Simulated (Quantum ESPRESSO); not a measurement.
# Magnetic state of EuSnP from several starts

Wanted: the moments of EuSnP and the energy of each order that was tried.

Calculated with Quantum ESPRESSO 7.5; PBE with U = 6 eV on Eu f (atomic projectors); plane waves with SSSP 1.3 efficiency PBE potentials, no spin-orbit coupling.

## Step 1: The structure

The structure is tetragonal, space group P4/nmm (No. 129). The conventional cell has a = 4.278 Å, b = 4.278 Å, c = 8.762 Å, α = 90.00°, β = 90.00°, γ = 90.00°. Nearest to Eu lie 5 P at 2.96 to 3.03 Å. Sn has 1 P at 2.45 Å nearest. Nearest to P lie 1 Sn at 2.45 Å and 5 Eu at 2.96 to 3.03 Å. Farther neighbours are not listed.

The cell comes from the Crystallography Open Database.

## Step 2: Run 1, typed as ferro ++

The signs are those of the starting moments on the seeded atoms, the atoms that are given a moment.

File pw.in:

```
&CONTROL
  calculation = 'scf'
  prefix = 'pwscf'
  outdir = './tmp'
  pseudo_dir = './pseudo'
  disk_io = 'nowf'
/
&SYSTEM
  ibrav = 0
  celldm(1) = 8
  nat = 6
  ntyp = 3
  ecutwfc = 60
  ecutrho = 480
  nbnd = 54
  occupations = 'smearing'
  smearing = 'fd'
  degauss = 0.00367493
  nspin = 2
  starting_magnetization(1) = 0.4118
  starting_magnetization(2) = 0
  starting_magnetization(3) = 0
/
&ELECTRONS
  conv_thr = 1.2d-08
  electron_maxstep = 150
  mixing_beta = 0.3
/
ATOMIC_SPECIES
Eu    151.9640 Eu.paw.z_17.atompaw.wentzcovitch.v1.2.upf
Sn    118.7100 Sn_pbe_v1.uspp.F.UPF
P      30.9738 P.pbe-n-rrkjus_psl.1.0.0.UPF
CELL_PARAMETERS alat
   1.0106019098733    0.0000000000000    0.0000000000000
   0.0000000000000    1.0106019098733    0.0000000000000
   0.0000000000000    0.0000000000000    2.0697225379964
ATOMIC_POSITIONS crystal
Eu      0.5000000000    0.0000000000    0.8306600000
Eu      0.0000000000    0.5000000000    0.1693400000
Sn      0.5000000000    0.0000000000    0.4480800000
Sn      0.0000000000    0.5000000000    0.5519200000
P       0.5000000000    0.0000000000    0.1681000000
P       0.0000000000    0.5000000000    0.8319000000
K_POINTS automatic
8 8 4 0 0 0
HUBBARD {atomic}
U Eu-4f 6.0000
```

Run with:

```sh
$ OMP_NUM_THREADS=1 mpirun -n 4 pw.x -nk 4 -in pw.in > pw.out
```

The log of the run:

```text
Program PWSCF v.7.5 starts

     file Eu.paw.z_17.atompaw.wentzcovitch.v1.2.upf: wavefunction(s)  6S 0P 5D 0D 4F 0F renormalized
     Message from routine setup:
     using ibrav=0 with symmetry is DISCOURAGED, use correct ibrav instead

     K-points division:     npool     =       4
     Subspace diagonalization in iterative solution of the eigenvalue problem:

     G-vector sticks info
     --------------------
     sticks:   dense  smooth     PW     G-vecs:    dense   smooth      PW
     Sum        2501    1245    357               192335    67909   10583

     Using Slab Decomposition

     bravais-lattice index     =            0
     lattice parameter (alat)  =       8.0000  a.u.
     unit-cell volume          =    1082.2867 (a.u.)^3
     number of atoms/cell      =            6
     number of atomic types    =            3
     number of electrons       =        72.00
     number of Kohn-Sham states=           54
     kinetic-energy cutoff     =      60.0000  Ry
     charge density cutoff     =     480.0000  Ry
     scf convergence threshold =      1.2E-08
     mixing beta               =       0.3000
     number of iterations used =            8  plain     mixing
     Exchange-correlation= PBE
                           (   1   4   3   4   0   0   0)
     Hubbard projectors: atomic
     Hubbard parameters of DFT+U (Dudarev formulation) in eV:
     U(Eu-4f) =  6.0000

     Internal variables: lda_plus_u =T, lda_plus_u_kind = 0

     Internal variables: orbital_resolved =F, hub_pot_fix =F, apply_U = F

     celldm(1)=   8.000000  celldm(2)=   0.000000  celldm(3)=   0.000000
     celldm(4)=   0.000000  celldm(5)=   0.000000  celldm(6)=   0.000000

     crystal axes: (cart. coord. in units of alat)
               a(1) = (   1.010602   0.000000   0.000000 )
               a(2) = (   0.000000   1.010602   0.000000 )
               a(3) = (   0.000000   0.000000   2.069723 )

     reciprocal axes: (cart. coord. in units 2 pi/alat)
               b(1) = (  0.989509  0.000000  0.000000 )
               b(2) = (  0.000000  0.989509  0.000000 )
               b(3) = (  0.000000  0.000000  0.483157 )

     PseudoPot. # 1 for Eu read from file:
     Eu.paw.z_17.atompaw.wentzcovitch.v1.2.upf
     Pseudo is Projector augmented-wave + core cor, Zval = 17.0
     Generated using ATOMPAW code
     Shape of augmentation charge: BESSEL
     Using radial grid of 1109 points,  8 beta functions with:
                l(1) =   0
                l(2) =   0
                l(3) =   1
                l(4) =   1
                l(5) =   2
                l(6) =   2
                l(7) =   3
                l(8) =   3
     Q(r) pseudized with 0 coefficients

     PseudoPot. # 2 for Sn read from file:
     Sn_pbe_v1.uspp.F.UPF
     Pseudo is Ultrasoft + core correction, Zval = 14.0
     Generated by new atomic code, or converted to UPF format
     Using radial grid of  891 points,  6 beta functions with:
                l(1) =   0
                l(2) =   0
                l(3) =   1
                l(4) =   1
                l(5) =   2
                l(6) =   2
     Q(r) pseudized with  6 coefficients,  rinner =    1.200   1.200   1.200
                                                       1.200   1.200

     PseudoPot. # 3 for P  read from file:
     P.pbe-n-rrkjus_psl.1.0.0.UPF
     Pseudo is Ultrasoft + core correction, Zval =  5.0
     Generated using "atomic" code by A. Dal Corso  v.5.1
     Using radial grid of 1147 points,  6 beta functions with:
                l(1) =   0
                l(2) =   0
                l(3) =   1
                l(4) =   1
                l(5) =   2
                l(6) =   2
     Q(r) pseudized with 0 coefficients

     atomic species   valence    mass     pseudopotential
     Eu               17.00   151.96400     Eu( 1.00)
     Sn               14.00   118.71000     Sn( 1.00)
     P                 5.00    30.97380     P ( 1.00)

     Starting magnetic structure
     atomic species   magnetization
     Eu              0.412
     Sn              0.000
     P               0.000

     16 Sym. Ops., with inversion, found ( 8 have fractional translation)

   Cartesian axes

     site n.     atom                  positions (alat units)
         1        Eu     tau(   1) = (   0.5053010   0.0000000   1.7192357  )
         2        Eu     tau(   2) = (   0.0000000   0.5053010   0.3504868  )
         3        Sn     tau(   3) = (   0.5053010   0.0000000   0.9274013  )
         4        Sn     tau(   4) = (   0.0000000   0.5053010   1.1423213  )
         5        P      tau(   5) = (   0.5053010   0.0000000   0.3479204  )
         6        P      tau(   6) = (   0.0000000   0.5053010   1.7218022  )

     number of k points=    45  Fermi-Dirac smearing, width (Ry)=  0.0037
                       cart. coord. in units 2pi/alat
        k(    1) = (   0.0000000   0.0000000   0.0000000), wk =   0.0039062
        k(    2) = (   0.0000000   0.0000000   0.1207891), wk =   0.0078125
        k(    3) = (   0.0000000   0.0000000  -0.2415783), wk =   0.0039062
        k(    4) = (   0.0000000   0.1236887   0.0000000), wk =   0.0156250
        k(    5) = (   0.0000000   0.1236887   0.1207891), wk =   0.0312500
        [... 40 further k-points ...]

     Dense  grid:   192335 G-vectors     FFT dimensions: (  60,  60, 120)

     Smooth grid:    67909 G-vectors     FFT dimensions: (  40,  40,  81)

     Generating pointlists ...
     new r_m :   0.2881 (alat units)  2.3047 (a.u.) for type    1
     new r_m :   0.2390 (alat units)  1.9123 (a.u.) for type    2
     new r_m :   0.2390 (alat units)  1.9123 (a.u.) for type    3

     Initial potential from superposition of free atoms

     starting charge      69.9901, renormalised to      72.0000

     STARTING HUBBARD OCCUPATIONS:

     =================== HUBBARD OCCUPATIONS ===================
     ------------------------ ATOM    1 ------------------------
     Tr[ns(  1)] (up, down, total) =   6.00000  0.00000  6.00000
     Atomic magnetic moment for atom   1 =   6.00000
     [... lines left out ...]
     ------------------------ ATOM    2 ------------------------
     Tr[ns(  2)] (up, down, total) =   6.00000  0.00000  6.00000
     Atomic magnetic moment for atom   2 =   6.00000
     [... lines left out ...]
     Number of occupied Hubbard levels =   12.0000

     Atomic wfc used for Hubbard projectors are NOT orthogonalized

     Starting wfcs are   90 randomized atomic wfcs
     Checking if some PAW data can be deallocated...

     Self-consistent Calculation

     iteration #  1     ecut=    60.00 Ry     beta= 0.30
     Davidson diagonalization with overlap
     ethr =  1.00E-02,  avg # of iterations =  5.5

     =================== HUBBARD OCCUPATIONS ===================
     ------------------------ ATOM    1 ------------------------
     Tr[ns(  1)] (up, down, total) =   5.73898  0.01297  5.75195
     Atomic magnetic moment for atom   1 =   5.72601
     [... lines left out ...]
     ------------------------ ATOM    2 ------------------------
     Tr[ns(  2)] (up, down, total) =   5.73898  0.01297  5.75195
     Atomic magnetic moment for atom   2 =   5.72601
     [... lines left out ...]
     Number of occupied Hubbard levels =   11.5039

     total energy              =   -1636.17185937 Ry
     estimated scf accuracy    <       9.43130995 Ry

     total magnetization       =    11.72 Bohr mag/cell
     absolute magnetization    =    12.20 Bohr mag/cell

     iteration #  2     ecut=    60.00 Ry     beta= 0.30
     Davidson diagonalization with overlap
     ethr =  1.00E-02,  avg # of iterations =  3.2

     total energy              =   -1637.99076132 Ry
     estimated scf accuracy    <      14.69547934 Ry

     total magnetization       =    13.33 Bohr mag/cell
     absolute magnetization    =    13.70 Bohr mag/cell

     iteration #  3     ecut=    60.00 Ry     beta= 0.30
     Davidson diagonalization with overlap
     ethr =  1.00E-02,  avg # of iterations =  2.2

     total energy              =   -1639.77363237 Ry
     estimated scf accuracy    <       0.59104758 Ry

     total magnetization       =    14.12 Bohr mag/cell
     absolute magnetization    =    14.63 Bohr mag/cell

     [... further iterations left out ...]

     iteration # 12     ecut=    60.00 Ry     beta= 0.30
     Davidson diagonalization with overlap
     ethr =  2.49E-09,  avg # of iterations =  1.9

     total energy              =   -1639.93919699 Ry
     estimated scf accuracy    <       0.00000078 Ry

     total magnetization       =    13.84 Bohr mag/cell
     absolute magnetization    =    14.28 Bohr mag/cell

     iteration # 13     ecut=    60.00 Ry     beta= 0.30
     Davidson diagonalization with overlap
     ethr =  1.09E-09,  avg # of iterations =  2.4

     total energy              =   -1639.93919715 Ry
     estimated scf accuracy    <       0.00000016 Ry

     total magnetization       =    13.84 Bohr mag/cell
     absolute magnetization    =    14.28 Bohr mag/cell

     iteration # 14     ecut=    60.00 Ry     beta= 0.30
     Davidson diagonalization with overlap
     ethr =  2.27E-10,  avg # of iterations =  4.9

     total energy              =   -1639.93919729 Ry
     estimated scf accuracy    <       0.00000009 Ry

     total magnetization       =    13.84 Bohr mag/cell
     absolute magnetization    =    14.28 Bohr mag/cell

     iteration # 15     ecut=    60.00 Ry     beta= 0.30
     Davidson diagonalization with overlap
     ethr =  1.31E-10,  avg # of iterations =  2.5

     Magnetic moment per site  (integrated on atomic sphere of radius R)
     atom   1 (R=0.288)  charge= 14.6524  magn=  6.8108
     atom   2 (R=0.288)  charge= 14.6524  magn=  6.8108
     atom   3 (R=0.239)  charge= 10.8495  magn= -0.0043
     atom   4 (R=0.239)  charge= 10.8495  magn= -0.0043
     atom   5 (R=0.239)  charge=  3.0716  magn= -0.0728
     atom   6 (R=0.239)  charge=  3.0716  magn= -0.0728

     End of self-consistent calculation

     =================== HUBBARD OCCUPATIONS ===================
     ------------------------ ATOM    1 ------------------------
     Tr[ns(  1)] (up, down, total) =   6.89598  0.01261  6.90858
     Atomic magnetic moment for atom   1 =   6.88337
     [... lines left out ...]
     ------------------------ ATOM    2 ------------------------
     Tr[ns(  2)] (up, down, total) =   6.89598  0.01261  6.90858
     Atomic magnetic moment for atom   2 =   6.88337
     [... lines left out ...]
     Number of occupied Hubbard levels =   13.8172

     [... lines left out ...]
     the Fermi energy is     9.9214 ev

!    total energy              =   -1639.93919732 Ry
     estimated scf accuracy    <          9.0E-09 Ry
     smearing contrib. (-TS)   =      -0.00102702 Ry
     internal energy E=F+TS    =   -1639.93817030 Ry

     The total energy is F=E-TS. E is the sum of the following terms:
     one-electron contribution =    -299.83063464 Ry
     hartree contribution      =     201.02620361 Ry
     xc contribution           =    -146.81727720 Ry
     ewald contribution        =    -480.86657604 Ry
     Hubbard energy            =       0.05058355 Ry
     one-center paw contrib.   =    -913.50046959 Ry

     total magnetization       =    13.84 Bohr mag/cell
     absolute magnetization    =    14.28 Bohr mag/cell

     convergence has been achieved in  15 iterations

=------------------------------------------------------------------------------=
   JOB DONE.
=------------------------------------------------------------------------------=
```

The job ended after 8.3 min (4 MPI ranks of Arm Neoverse V1, shared host; peak memory 3.1 GiB).

Spin moment in the atom's sphere by atom:

```tsv
atom	spin moment in the atom's sphere (μB)
Eu1	6.81
Eu2	6.81
Sn3	0.00
Sn4	0.00
P5	-0.07
P6	-0.07
```

Numbers from this step:

- smearing term TS: 0.01397 eV
- magnetization: 13.85 μB
- absolute magnetization: 14.28 μB
- final state: ferromagnetic

(Part 1 of 2 ends here.)

[Logs and program files are shortened in this print: banners, set-up blocks, solver, clock and traceback lines can be left out without a mark of their own.]

[Logs are printed without paths, hosts, clocks, repeated set-up lines and the standing remarks that a program may print on its own settings, such as how far it seeks lower states.]

[Hosts, paths, dates, database ids (printed as entryN), source tags and the programs' standing remarks are cut or masked in the printed files.]

[Where a cell is said to come from a database of computed structures, the database is the Materials Project.]
